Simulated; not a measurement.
# Optical spectrum of AlN, level by level

How far do the settings move the optical read-outs of AlN? The cell comes from an older database entry, whose edges can differ from later determinations, mostly by under a per cent.

Method: DFT, PBE, plane-wave PAW, default files, scalar-relativistic, independent-particle optical response without local fields.

Report form: the programs' logs are mostly left out.

The database entry behind the starting cell differs from later determinations by our own check (inner coordinate u about 0.002 short), so it need not match the best structure at ambient conditions.

## 1. Set-up

Symmetry: P6_3mc, No. 186, hexagonal system. Conventional cell: a = 3.113 Å, b = 3.113 Å, c = 4.981 Å, α = 90.00°, β = 90.00°, γ = 120.00°. Nearest to Al lie 4 N at 1.89 Å. N has 4 Al at 1.89 Å nearest. Farther neighbours and most contacts between anions are not listed.

Structure file:

```
Al N
1.0
     3.11300    0.00000    0.00000
    -1.55650    2.69594    0.00000
     0.00000    0.00000    4.98100
Al N
2 2
Direct
  0.66667 0.33333 0.50000
  0.33333 0.66667 0.00000
  0.66667 0.33333 0.88000
  0.33333 0.66667 0.38000
```

## 2. Spectrum

With the density converged, the vertical transitions are summed over the zone.

input.yaml reads:

```yaml
crystal:
  lattice:
    - [3.113, 0.0, 0.0]
    - [-1.5565, 2.695937082, 0.0]
    - [0.0, 0.0, 4.981]
  atoms:
    - { symbol: Al, position: [0.6666666667, 0.3333333333, 0.5] }
    - { symbol: Al, position: [0.3333333333, 0.6666666667, 0.0] }
    - { symbol: "N", position: [0.6666666667, 0.3333333333, 0.88] }
    - { symbol: "N", position: [0.3333333333, 0.6666666667, 0.38] }
kpoints:
  mp_grid: { grid: [8, 8, 5] }
scf:
  occupations: { method: fixed }
hamiltonian:
  xc: pbe
  pseudopotentials: { kind: paw }
output:
  optics:
    e_range: [0, 22]
    de: 0.05
    sigma: 0.2
    nscf_kmesh: { grid: [12, 12, 7] }
    bands: { spectra_wanted_up_to: 22 }
```

Launch:

```bash
$ dft run input.yaml --threads 4 --pin off --max-ram 8192MiB --backend cpu --events-out ev --progress --plain --runs-dir out
```

Wall time 15 s (4 threads of Intel Xeon Platinum 8375C at 2.90GHz (Ice Lake), shared host); peak memory 0.73 GiB.

Numbers from this step:

| Property | Result |
| --- | --- |
| electronic dielectric constant ε∞, mean over x, y and z (by symmetry where fewer were run) | 4.652 |
| absorption onset, first axis (α over 10⁴ cm⁻¹, or the direct gap if that lies higher) | 4.336 eV |
| main peak of Im epsilon, first axis | 7.939 eV |
| least direct gap on the mesh | 4.213 eV |
| bands summed | 33 |
| spectra valid up to | 31.20 eV |
| program's estimate of the k-sum error in Im epsilon | 0.06 % |
| electrons in the f-sum | 12.62 |

The Im ε has structure finer than the step of the table below, so its rows give means over 0.5 eV, whole bins alone (the curve runs from 0 to 22 eV). Peaks (eV: height): E ∥ x or y 7.95: 9.49, 10.80: 6.81, 11.80: 5.77; E ∥ z 6.75: 9.90, 9.80: 7.10, 11.80: 7.19.

Table of Im ε by photon energy; means over each step:

```csv
photon energy (eV),E ∥ x or y,E ∥ z
3.5,0,0
4.0,0.00667,0.0473
4.5,0.332,0.523
5.0,0.795,0.893
5.5,1.05,1.15
6.0,2.12,3.40
6.5,4.48,8.50
7.0,6.72,9.33
7.5,8.53,8.86
8.0,9.06,5.28
8.5,6.52,3.67
9.0,5.67,4.10
9.5,4.16,6.30
10.0,4.51,6.32
10.5,5.38,5.39
11.0,5.78,4.27
11.5,4.90,5.04
12.0,5.53,6.29
12.5,5.38,4.86
13.0,4.66,4.22
13.5,3.54,3.01
14.0,2.95,2.47
14.5,2.42,2.31
15.0,1.75,1.97
15.5,1.39,1.49
16.0,1.19,1.19
16.5,1.03,0.997
17.0,0.932,0.920
17.5,0.623,0.654
18.0,0.464,0.444
18.5,0.439,0.400
19.0,0.411,0.430
19.5,0.370,0.422
20.0,0.319,0.387
20.5,0.305,0.373
21.0,0.301,0.369
21.5,0.256,0.341
```

## 3. Sum at the mesh points, 12×12×7

Without k·p interpolation the sum runs over the mesh points alone, as most programs do it; it is cheaper and noisier.

Edit input.yaml of step 2 so:

```diff
@@ -23,2 +23,3 @@
     nscf_kmesh: { grid: [12, 12, 7] }
+    kdotp_interpolation: "off"
     bands: { spectra_wanted_up_to: 22 }
```

The job ended after 4.7 s (4 threads; peak memory 0.48 GiB).

The sum runs over mesh points 0.19 Å⁻¹ apart with no interpolation, so peaks are partly noise of the mesh and static values carry its error.

The Im ε, E ∥ x or y has structure finer than the step of the table below, so its rows give means over 0.5 eV, whole bins alone (the curve runs from 0 to 22 eV). Peaks (eV: height): base run 7.95: 9.49, 10.80: 6.81, 11.80: 5.77; sum at the mesh points, 12×12×7 7.95: 10.3, 8.60: 7.66, 10.80: 6.63, 11.80: 5.89.

The runs together, line E ∥ x or y. The Im ε, E ∥ x or y by photon energy; means over each step:

```csv
photon energy (eV),base run,"sum at the mesh points, 12×12×7"
3.5,0,0
4.0,0.00667,0.0217
4.5,0.332,0.279
5.0,0.795,0.916
5.5,1.05,0.876
6.0,2.12,2.24
6.5,4.48,4.47
7.0,6.72,6.92
7.5,8.53,8.13
8.0,9.06,9.19
8.5,6.52,6.92
9.0,5.67,5.17
9.5,4.16,4.29
10.0,4.51,4.53
10.5,5.38,5.42
11.0,5.78,5.73
11.5,4.90,4.92
12.0,5.53,5.52
12.5,5.38,5.40
13.0,4.66,4.62
13.5,3.54,3.59
14.0,2.95,2.99
14.5,2.42,2.26
15.0,1.75,1.88
15.5,1.39,1.38
16.0,1.19,1.14
16.5,1.03,1.06
17.0,0.932,0.936
17.5,0.623,0.637
18.0,0.464,0.454
18.5,0.439,0.429
19.0,0.411,0.395
19.5,0.370,0.412
20.0,0.319,0.310
20.5,0.305,0.288
21.0,0.301,0.296
21.5,0.256,0.256
```

ε∞ stays at 4.65 and the least direct gap stays at 4.21 eV, in 32 % of the base run's time.

## 4. Norm-conserving files

The geometry of step 2 again, with the potentials and the cutoff changed.

Another family of potentials for the same physics.

This step: DFT, PBE, plane waves, norm-conserving files, scalar-relativistic, independent-particle optical response without local fields.

Edit input.yaml of step 3 so:

```diff
@@ -16,3 +16,3 @@
   xc: pbe
-  pseudopotentials: { kind: paw }
+  pseudopotentials: { kind: nc }
 output:
@@ -23,3 +23,2 @@
     nscf_kmesh: { grid: [12, 12, 7] }
-    kdotp_interpolation: "off"
     bands: { spectra_wanted_up_to: 22 }
```

The cutoff isn't typed and follows the default for these files.

Wall time 31 s (4 threads); peak memory 1 GiB.

This step gave:

| Property | Result |
| --- | --- |
| electronic dielectric constant ε∞, mean over x, y and z (by symmetry where fewer were run) | 4.643 |
| absorption onset, first axis (α over 10⁴ cm⁻¹, or the direct gap if that lies higher) | 4.338 eV |
| main peak of Im epsilon, first axis | 7.928 eV |
| least direct gap on the mesh | 4.214 eV |
| spectra valid up to | 31.23 eV |
| program's estimate of the k-sum error in Im epsilon | 0.07 % |
| electrons in the f-sum | 12.49 |

The Im ε, E ∥ x or y has structure finer than the step of the table below, so its rows give means over 0.5 eV, whole bins alone (the curve runs from 0 to 22 eV). Peaks (eV: height): base run 7.95: 9.49, 10.80: 6.81, 11.80: 5.77; norm-conserving files 7.95: 9.54, 10.80: 6.78, 11.80: 5.77.

The runs together, line E ∥ x or y. Im ε, E ∥ x or y against photon energy; means over each step:

```csv
photon energy (eV),base run,norm-conserving files
3.5,0,0
4.0,0.00667,0.00648
4.5,0.332,0.329
5.0,0.795,0.790
5.5,1.05,1.04
6.0,2.12,2.14
6.5,4.48,4.50
7.0,6.72,6.74
7.5,8.53,8.60
8.0,9.06,9.08
8.5,6.52,6.48
9.0,5.67,5.67
9.5,4.16,4.15
10.0,4.51,4.52
10.5,5.38,5.37
11.0,5.78,5.73
11.5,4.90,4.90
12.0,5.53,5.54
12.5,5.38,5.37
13.0,4.66,4.61
13.5,3.54,3.49
14.0,2.95,2.90
14.5,2.42,2.40
15.0,1.75,1.74
15.5,1.39,1.38
16.0,1.19,1.17
16.5,1.03,1.02
17.0,0.932,0.925
17.5,0.623,0.624
18.0,0.464,0.459
18.5,0.439,0.434
19.0,0.411,0.407
19.5,0.370,0.369
20.0,0.319,0.318
20.5,0.305,0.302
21.0,0.301,0.300
21.5,0.256,0.256
```

ε∞ hardly moves (4.652 to 4.643), the least direct gap stays at 4.21 eV, the onset stays at 4.34 eV and the main peak hardly moves (7.939 to 7.928 eV), at 2.1 times the base run's time.

## 5. Runs side by side

Times are for 4 threads of Intel Xeon Platinum 8375C at 2.90GHz (Ice Lake), shared host. The runs compared:

```csv
no.,run,"electronic dielectric constant ε∞, mean over x, y and z (by symmetry where fewer were run)",least direct gap on the mesh (eV),time,memory (GiB)
1,spectrum,4.652,4.213,15 s,0.73
2,"sum at the mesh points, 12×12×7 (k not converged)",4.652,4.213,4.7 s,0.48
3,norm-conserving files,4.643,4.214,31 s,1.0
```

## 6. Outcome

| Item | Value |
| --- | --- |
| electronic dielectric constant ε∞, mean over x, y and z (by symmetry where fewer were run) (independent particles) | 4.65 |
| absorption onset, first axis (α over 10⁴ cm⁻¹, or the direct gap if that lies higher) | 4.34 eV |
| main peak of Im epsilon, first axis | 7.94 eV |

ε∞ changes by under 1 % in “norm-conserving files” and “sum at the mesh points, 12×12×7”. The absorption coefficient passes 10⁴ cm⁻¹ at 4.34 eV, in the ultraviolet, so the visible is passed. Excitons and phonon-assisted transitions are missing, and so are local fields; PBE gaps are as a rule too small, which pulls the onset down and ε∞ up. In the base run ε includes the program's bounded estimate of what the bands above those summed add.

[Logs are printed without paths, hosts, clocks, repeated set-up lines and the standing remarks that a program may print on its own settings, such as how far it seeks lower states.]

[Hosts, paths, dates, database ids (printed as entryN), source tags and the programs' standing remarks are cut or masked in the printed files.]
